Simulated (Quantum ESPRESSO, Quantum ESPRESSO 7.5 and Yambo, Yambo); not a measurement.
## Quasiparticle gap of TlBr (Pm-3m) in Yambo

How does a plane-wave GW calculation on TlBr (Pm-3m) run from the first input to the gap?

Method: PBE and many-body steps on it, plane waves, in Quantum ESPRESSO 7.5 and Yambo 5.3.0.

## 1. Starting point

The structure is cubic, space group Pm-3m (No. 221). Conventional cell: a = 3.980 Å, b = 3.980 Å, c = 3.980 Å, α = 90.00°, β = 90.00°, γ = 90.00°. Nearest to Tl lie 8 Br at 3.45 Å. Nearest to Br lie 8 Tl at 3.45 Å. Farther neighbours and most contacts between anions are not listed.

As a file:

```cif
data_structure
_symmetry_space_group_name_H-M 'Pm-3m'
_symmetry_Int_Tables_number 221
_cell_length_a 3.9800
_cell_length_b 3.9800
_cell_length_c 3.9800
_cell_angle_alpha 90.000
_cell_angle_beta 90.000
_cell_angle_gamma 90.000
_cell_volume 63.04
loop_
_atom_site_label
_atom_site_type_symbol
_atom_site_symmetry_multiplicity
_atom_site_Wyckoff_symbol
_atom_site_fract_x
_atom_site_fract_y
_atom_site_fract_z
_atom_site_occupancy
Tl1 Tl 1 a 0.00000 0.00000 0.00000 1
Br1 Br 1 b 0.50000 0.50000 0.50000 1
```

The cell and positions come from the Crystallography Open Database and are kept as given unless a step says otherwise.

## 2. Ground state

This step: Quantum ESPRESSO 7.5; DFT, PBE with spin-orbit coupling, plane waves, norm-conserving pseudopotentials.

The ground-state density comes first.

pw.in

```
&control
  calculation = 'scf'
  prefix = 'x'
  outdir = 'o'
  pseudo_dir = 'pseudo'
/
&system
  ibrav = 0
  nat = 2
  ntyp = 2
  ecutwfc = 76.0
  nbnd = 48
  force_symmorphic = .true.
  noncolin = .true.
  lspinorb = .true.
/
&electrons
  conv_thr = 1e-10
  electron_maxstep = 80
  mixing_beta = 0.5
/
ATOMIC_SPECIES
  Tl 204.38 Tl.upf
  Br 79.904 Br.upf
CELL_PARAMETERS angstrom
  3.9800000000 0.0000000000 0.0000000000
  0.0000000000 3.9800000000 0.0000000000
  0.0000000000 0.0000000000 3.9800000000
ATOMIC_POSITIONS crystal
  Tl 0.0000000000 0.0000000000 0.0000000000
  Br 0.5000000000 0.5000000000 0.5000000000
K_POINTS automatic
  6 6 6 0 0 0
```

Started as:

```
$ OMP_NUM_THREADS=1 mpirun -n 4 pw.x -nk 4 -in pw.in > pw.out
```

Log:

```text
Program PWSCF v.7.5 starts

     This program is part of the open-source Quantum ESPRESSO suite
     for quantum simulation of materials; please cite
         "P. Giannozzi et al., J. Phys.:Condens. Matter 21 395502 (2009);
         "P. Giannozzi et al., J. Phys.:Condens. Matter 29 465901 (2017);
         "P. Giannozzi et al., J. Chem. Phys. 152 154105 (2020);
     in publications or presentations arising from this work. More details at
     Message from routine setup:
     using ibrav=0 with symmetry is DISCOURAGED, use correct ibrav instead

     G-vector sticks info

     bravais-lattice index     =            0
     lattice parameter (alat)  =       7.5211  a.u.
     unit-cell volume          =     425.4473 (a.u.)^3
     number of atoms/cell      =            2
     number of atomic types    =            2
     number of electrons       =        38.00
     number of Kohn-Sham states=           48
     kinetic-energy cutoff     =      76.0000  Ry
     charge density cutoff     =     304.0000  Ry
     scf convergence threshold =      1.0E-10
     mixing beta               =       0.5000
     number of iterations used =            8  plain     mixing
     Exchange-correlation= PBE
                           (   1   4   3   4   0   0   0)
     Non magnetic calculation with spin-orbit

     celldm(1)=   7.521110  celldm(2)=   0.000000  celldm(3)=   0.000000
     celldm(4)=   0.000000  celldm(5)=   0.000000  celldm(6)=   0.000000

     crystal axes: (cart. coord. in units of alat)
               a(1) = (   1.000000   0.000000   0.000000 )
               a(2) = (   0.000000   1.000000   0.000000 )
               a(3) = (   0.000000   0.000000   1.000000 )

     reciprocal axes: (cart. coord. in units 2 pi/alat)
               b(1) = (  1.000000  0.000000  0.000000 )
               b(2) = (  0.000000  1.000000  0.000000 )
               b(3) = (  0.000000  0.000000  1.000000 )
     Pseudo is Norm-conserving + core correction, Zval = 21.0
     Generated using ONCVPSP code by D. R. Hamann
     Using radial grid of 2130 points, 10 beta functions with:
     Pseudo is Norm-conserving + core correction, Zval = 17.0
     Generated using ONCVPSP code by D. R. Hamann
     Using radial grid of 1110 points, 10 beta functions with:
     Tl               21.00   204.38000     Tl( 1.00)
     Br               17.00    79.90400     Br( 1.00)

     48 Sym. Ops., with inversion, found

   Cartesian axes

     site n.     atom                  positions (alat units)
         1        Tl     tau(   1) = (   0.0000000   0.0000000   0.0000000  )
         2        Br     tau(   2) = (   0.5000000   0.5000000   0.5000000  )

     number of k points=    20
                       cart. coord. in units 2pi/alat
        k(    1) = (   0.0000000   0.0000000   0.0000000), wk =   0.0046296
        k(    2) = (   0.0000000   0.0000000   0.1666667), wk =   0.0277778
        k(    3) = (   0.0000000   0.0000000   0.3333333), wk =   0.0277778
        k(    4) = (   0.0000000   0.0000000  -0.5000000), wk =   0.0138889
        k(    5) = (   0.0000000   0.1666667   0.1666667), wk =   0.0555556
        k(    6) = (   0.0000000   0.1666667   0.3333333), wk =   0.1111111
        k(    7) = (   0.0000000   0.1666667  -0.5000000), wk =   0.0555556
        k(    8) = (   0.0000000   0.3333333   0.3333333), wk =   0.0555556
        k(    9) = (   0.0000000   0.3333333  -0.5000000), wk =   0.0555556
        k(   10) = (   0.0000000  -0.5000000  -0.5000000), wk =   0.0138889
     [... 8 further rows ...]
        k(   19) = (   0.3333333  -0.5000000  -0.5000000), wk =   0.0277778
        k(   20) = (  -0.5000000  -0.5000000  -0.5000000), wk =   0.0046296

     Dense  grid:    38089 G-vectors     FFT dimensions: (  45,  45,  45)

     Initial potential from superposition of free atoms

     starting charge      37.9944, renormalised to      38.0000
     Starting wfcs are   44 randomized atomic wfcs +    4 random wfcs

     per-process dynamical memory:    85.8 Mb

     Self-consistent Calculation

     iteration #  1     ecut=    76.00 Ry     beta= 0.50

     Threshold (ethr) on eigenvalues was too large:
     Diagonalizing with lowered threshold

     total energy              =    -654.58516608 Ry
     estimated scf accuracy    <       0.05396408 Ry

     iteration #  2     ecut=    76.00 Ry     beta= 0.50

     total energy              =    -654.59889475 Ry
     estimated scf accuracy    <       0.00412557 Ry

     iteration #  3     ecut=    76.00 Ry     beta= 0.50

     total energy              =    -654.59951469 Ry
     estimated scf accuracy    <       0.00046239 Ry

     iteration #  4     ecut=    76.00 Ry     beta= 0.50

     total energy              =    -654.59957291 Ry
     estimated scf accuracy    <       0.00001898 Ry

     iteration #  5     ecut=    76.00 Ry     beta= 0.50

     total energy              =    -654.59957699 Ry
     estimated scf accuracy    <       0.00000696 Ry

     iteration #  6     ecut=    76.00 Ry     beta= 0.50

     total energy              =    -654.59957762 Ry
     estimated scf accuracy    <       0.00000354 Ry

     iteration #  7     ecut=    76.00 Ry     beta= 0.50

     total energy              =    -654.59957837 Ry
     estimated scf accuracy    <       0.00000015 Ry

     iteration #  8     ecut=    76.00 Ry     beta= 0.50

     total energy              =    -654.59957839 Ry
     estimated scf accuracy    <          2.7E-09 Ry

     iteration #  9     ecut=    76.00 Ry     beta= 0.50

     End of self-consistent calculation

          k = 0.0000 0.0000 0.0000 (  4729 PWs)   bands (ev):

  -117.5246-117.5246 -77.7633 -77.7633 -57.5537 -57.5537 -57.5537 -57.5537
   -52.6048 -52.6048 -52.6048 -52.6048 -51.5201 -51.5201 -51.5200 -51.5200
   -51.5200 -51.5200  -6.2317  -6.2317  -3.7440  -3.7440  -3.7440  -3.7440
    -1.5953  -1.5953  -1.5953  -1.5953  -1.4765  -1.4765   2.9109   2.9109
     5.8257   5.8257   6.3813   6.3813   6.3813   6.3813  13.2079  13.2079
    14.5582  14.5582  14.5582  14.5582  15.3628  15.3628  15.3628  15.3628

          k = 0.0000 0.0000 0.1667 (  4773 PWs)   bands (ev):

  -117.5246-117.5246 -77.7633 -77.7633 -57.5538 -57.5538 -57.5537 -57.5537
   -52.6048 -52.6048 -52.6048 -52.6048 -51.5201 -51.5201 -51.5200 -51.5200
   -51.5200 -51.5200  -6.1759  -6.1759  -3.7449  -3.7449  -3.7384  -3.7384
    -1.5960  -1.5960  -1.5823  -1.5823  -1.4880  -1.4880   2.6768   2.6768
     5.9720   5.9720   6.4964   6.4964   6.5162   6.5162  12.2382  12.2382
    13.9526  13.9526  14.7267  14.7267  14.9411  14.9411  16.0895  16.0895

          k = 0.0000 0.0000 0.3333 (  4769 PWs)   bands (ev):

  -117.5246-117.5246 -77.7633 -77.7633 -57.5540 -57.5540 -57.5537 -57.5537
   -52.6048 -52.6048 -52.6047 -52.6047 -51.5201 -51.5201 -51.5200 -51.5200
   -51.5199 -51.5199  -6.0590  -6.0590  -3.7468  -3.7468  -3.7288  -3.7288
    -1.6000  -1.6000  -1.5573  -1.5573  -1.5078  -1.5078   2.2297   2.2297
     6.3042   6.3042   6.7452   6.7452   6.9974   6.9974  10.3601  10.3601
    13.0825  13.0825  14.1388  14.1388  15.1783  15.1783  18.3830  18.3831

          k = 0.0000 0.0000-0.5000 (  4748 PWs)   bands (ev):

     [... further k-points ...]

     highest occupied, lowest unoccupied level (ev):     7.5656    8.8171

!    total energy              =    -654.59957840 Ry
     estimated scf accuracy    <          2.6E-11 Ry

     The total energy is the sum of the following terms:
     one-electron contribution =    -372.59602290 Ry
     hartree contribution      =     184.14538622 Ry
     xc contribution           =    -114.63042236 Ry
     ewald contribution        =    -351.51851935 Ry

     convergence has been achieved in   9 iterations

     XML data file, charge density, pseudopotentials, collected wavefunctions

=------------------------------------------------------------------------------=
   JOB DONE.
=------------------------------------------------------------------------------=
```

It took 42 s on 4 MPI ranks of Arm Neoverse V1, shared host; peak memory 0.62 GiB.

Numbers from this step:

* total energy: -8906.2810 eV
* gap: 1.252 eV
* k of the valence top: 0, 0, -0.5
* k of the conduction bottom: -0.5, -0.5, -0.5
* least direct gap: 1.653 eV

The gap is indirect, with the least direct gap 0.40 eV higher.

## 3. Bands along the symmetry lines

Levels along a band path, at the cheap level, show where the edges lie and whether the meshes to come will hold them.

pw.in

```
&control
  calculation = 'bands'
  prefix = 'x'
  outdir = 'o'
  pseudo_dir = 'pseudo'
/
&system
  ibrav = 0
  nat = 2
  ntyp = 2
  ecutwfc = 76.0
  nbnd = 50
  force_symmorphic = .true.
  noncolin = .true.
  lspinorb = .true.
/
&electrons
  conv_thr = 1e-9
  electron_maxstep = 80
  diago_full_acc = .true.
  diago_thr_init = 5e-6
/
ATOMIC_SPECIES
  Tl 204.38 Tl.upf
  Br 79.904 Br.upf
CELL_PARAMETERS angstrom
  3.9800000000 0.0000000000 0.0000000000
  0.0000000000 3.9800000000 0.0000000000
  0.0000000000 0.0000000000 3.9800000000
ATOMIC_POSITIONS crystal
  Tl 0.0000000000 0.0000000000 0.0000000000
  Br 0.5000000000 0.5000000000 0.5000000000
K_POINTS crystal
  50
  0.00000000 0.00000000 0.00000000 1
  0.00000000 0.06250000 0.00000000 1
  0.00000000 0.12500000 0.00000000 1
  0.00000000 0.18750000 0.00000000 1
  0.00000000 0.25000000 0.00000000 1
  0.00000000 0.31250000 0.00000000 1
  0.00000000 0.37500000 0.00000000 1
  0.00000000 0.43750000 0.00000000 1
  0.00000000 0.50000000 0.00000000 1
  0.06250000 0.50000000 0.00000000 1
  0.12500000 0.50000000 0.00000000 1
  0.18750000 0.50000000 0.00000000 1
  0.25000000 0.50000000 0.00000000 1
  0.31250000 0.50000000 0.00000000 1
  0.37500000 0.50000000 0.00000000 1
  0.43750000 0.50000000 0.00000000 1
  0.50000000 0.50000000 0.00000000 1
  0.43750000 0.43750000 0.00000000 1
  0.37500000 0.37500000 0.00000000 1
  0.31250000 0.31250000 0.00000000 1
  0.25000000 0.25000000 0.00000000 1
  0.18750000 0.18750000 0.00000000 1
  0.12500000 0.12500000 0.00000000 1
  0.06250000 0.06250000 0.00000000 1
  0.00000000 0.00000000 0.00000000 1
  0.06250000 0.06250000 0.06250000 1
  0.12500000 0.12500000 0.12500000 1
  0.18750000 0.18750000 0.18750000 1
  0.25000000 0.25000000 0.25000000 1
  0.31250000 0.31250000 0.31250000 1
  0.37500000 0.37500000 0.37500000 1
  0.43750000 0.43750000 0.43750000 1
  0.50000000 0.50000000 0.50000000 1
  0.43750000 0.50000000 0.43750000 1
  0.37500000 0.50000000 0.37500000 1
  0.31250000 0.50000000 0.31250000 1
  0.25000000 0.50000000 0.25000000 1
  0.18750000 0.50000000 0.18750000 1
  0.12500000 0.50000000 0.12500000 1
  0.06250000 0.50000000 0.06250000 1
  0.00000000 0.50000000 0.00000000 1
  0.50000000 0.50000000 0.50000000 1
  0.50000000 0.50000000 0.43750000 1
  0.50000000 0.50000000 0.37500000 1
  0.50000000 0.50000000 0.31250000 1
  0.50000000 0.50000000 0.25000000 1
  0.50000000 0.50000000 0.18750000 1
  0.50000000 0.50000000 0.12500000 1
  0.50000000 0.50000000 0.06250000 1
  0.50000000 0.50000000 0.00000000 1
```

Log:

```text
[banner, memory and clock lines left out]
Program PWSCF v.7.5 starts

     Atomic positions and unit cell read from directory:
     o/x.save/

     Message from routine setup:
     using ibrav=0 with symmetry is DISCOURAGED, use correct ibrav instead

     G-vector sticks info

     bravais-lattice index     =            0
     lattice parameter (alat)  =       7.5211  a.u.
     unit-cell volume          =     425.4473 (a.u.)^3
     number of atoms/cell      =            2
     number of atomic types    =            2
     number of electrons       =        38.00
     number of Kohn-Sham states=           50
     kinetic-energy cutoff     =      76.0000  Ry
     charge density cutoff     =     304.0000  Ry
     Exchange-correlation= PBE
                           (   1   4   3   4   0   0   0)
     Non magnetic calculation with spin-orbit

     celldm(1)=   7.521110  celldm(2)=   0.000000  celldm(3)=   0.000000
     celldm(4)=   0.000000  celldm(5)=   0.000000  celldm(6)=   0.000000

     crystal axes: (cart. coord. in units of alat)
               a(1) = (   1.000000   0.000000   0.000000 )
               a(2) = (   0.000000   1.000000   0.000000 )
               a(3) = (   0.000000   0.000000   1.000000 )

     reciprocal axes: (cart. coord. in units 2 pi/alat)
               b(1) = (  1.000000  0.000000  0.000000 )
               b(2) = (  0.000000  1.000000  0.000000 )
               b(3) = (  0.000000  0.000000  1.000000 )
     Pseudo is Norm-conserving + core correction, Zval = 21.0
     Generated using ONCVPSP code by D. R. Hamann
     Using radial grid of 2130 points, 10 beta functions with:
     Pseudo is Norm-conserving + core correction, Zval = 17.0
     Generated using ONCVPSP code by D. R. Hamann
     Using radial grid of 1110 points, 10 beta functions with:
     Tl               21.00   204.38000     Tl( 1.00)
     Br               17.00    79.90400     Br( 1.00)

     48 Sym. Ops., with inversion, found

   Cartesian axes

     site n.     atom                  positions (alat units)
         1        Tl     tau(   1) = (   0.0000000   0.0000000   0.0000000  )
         2        Br     tau(   2) = (   0.5000000   0.5000000   0.5000000  )

     number of k points=    50
                       cart. coord. in units 2pi/alat
        k(    1) = (   0.0000000   0.0000000   0.0000000), wk =   0.0200000
        k(    2) = (   0.0000000   0.0625000   0.0000000), wk =   0.0200000
        k(    3) = (   0.0000000   0.1250000   0.0000000), wk =   0.0200000
[...]
[... 38 further rows ...]
        k(   49) = (   0.5000000   0.5000000   0.0625000), wk =   0.0200000
        k(   50) = (   0.5000000   0.5000000   0.0000000), wk =   0.0200000

     Dense  grid:    38089 G-vectors     FFT dimensions: (  45,  45,  45)

     The potential is recalculated from file :
     o/x.save/charge-density

     Starting wfcs are   44 randomized atomic wfcs +    6 random wfcs

     Band Structure Calculation

     End of band structure calculation

          k = 0.0000 0.0000 0.0000 (  4729 PWs)   bands (ev):

  -117.5246-117.5246 -77.7633 -77.7633 -57.5537 -57.5537 -57.5537 -57.5537
   -52.6047 -52.6047 -52.6047 -52.6047 -51.5201 -51.5201 -51.5199 -51.5199
   -51.5199 -51.5199  -6.2316  -6.2316  -3.7440  -3.7440  -3.7440  -3.7440
    -1.5953  -1.5953  -1.5953  -1.5953  -1.4765  -1.4765   2.9109   2.9109
[...]
18.7131  18.7132

          k = 0.0000 0.0625 0.0000 (  4773 PWs)   bands (ev):

  -117.5247-117.5247 -77.7633 -77.7633 -57.5537 -57.5537 -57.5537 -57.5537
[...]
18.9756  18.9756

          k = 0.0000 0.1250 0.0000 (  4793 PWs)   bands (ev):

  -117.5247-117.5247 -77.7633 -77.7633 -57.5537 -57.5537 -57.5537 -57.5537
[...]
19.5898  19.5898

[...]
k = 0.5000 0.5000 0.0625 (  4748 PWs)   bands (ev):

  -117.5246-117.5246 -77.7634 -77.7634 -57.5542 -57.5542 -57.5538 -57.5538
[...]
18.2153  18.2153

          k = 0.5000 0.5000 0.0000 (  4780 PWs)   bands (ev):

  -117.5247-117.5247 -77.7634 -77.7634 -57.5542 -57.5542 -57.5538 -57.5538
[...]
4.5145   4.5145   4.5993   4.5993   6.7927   6.7927  11.7596  11.7596
    12.6749  12.6749  14.9889  14.9889  15.2355  15.2355  17.8557  17.8557
    18.0635  18.0635

     XML data file, pseudopotentials, collected wavefunctions
```

It took 29 s on 4 MPI ranks; peak memory 0.41 GiB.

This step gave:

```
gap                        : 1.252 eV
k of the valence top       : 0, 0.5, 0
k of the conduction bottom : 0.5, 0.5, 0.5
least direct gap           : 1.652 eV
```

The gap is 1.252 eV, as in the run before at this level.

The electronic bands at the labelled points (eV, zero at the top of the highest filled band):

```
    point  band 35  band 36  band 37  band 38  band 39  band 40  band 41  band 42
        Γ    -1.18    -1.18    -1.18    -1.18     5.64     5.64     6.99     6.99
  halfway    -0.95    -0.95    -0.86    -0.86     3.74     3.74     5.92     5.92
        X    -0.68    -0.68     0.00     0.00     1.65     1.65     5.15     5.15
  halfway    -1.21    -1.21    -0.77    -0.77     3.14     3.14     4.93     4.93
        M    -2.97    -2.97    -0.77    -0.77     4.19     4.19     5.11     5.11
  halfway    -1.00    -1.00    -0.38    -0.38     3.31     3.31     5.25     5.25
        Γ    -1.18    -1.18    -1.18    -1.18     5.64     5.64     6.99     6.99
  halfway    -1.75    -1.75    -0.62    -0.62     3.59     3.59     4.80     4.80
        R    -1.85    -1.85    -1.85    -1.85     1.25     1.25     2.44     2.44
  halfway    -1.55    -1.55    -1.34    -1.34     2.92     2.92     3.86     3.86
        X    -0.68    -0.68     0.00     0.00     1.65     1.65     5.15     5.15
jump to R    -1.85    -1.85    -1.85    -1.85     1.25     1.25     2.44     2.44
  halfway    -2.50    -2.50    -1.42    -1.42     2.70     2.70     3.67     3.67
        M    -2.97    -2.97    -0.77    -0.77     4.19     4.19     5.11     5.11
```

(Continued in part 2 of 3.)

[Paths, hosts, dates, memory and timing lines, banners, echoed tables and standing remarks are left out of the program output.]

[Logs are printed without paths, hosts, clocks, repeated set-up lines and the standing remarks that a program may print on its own settings, such as how far it seeks lower states.]

[Runs of the session that timed out or met a known fault of the program may be left out.]

[Hosts, paths, dates, database ids (printed as entryN), source tags and the programs' standing remarks are cut or masked in the printed files.]
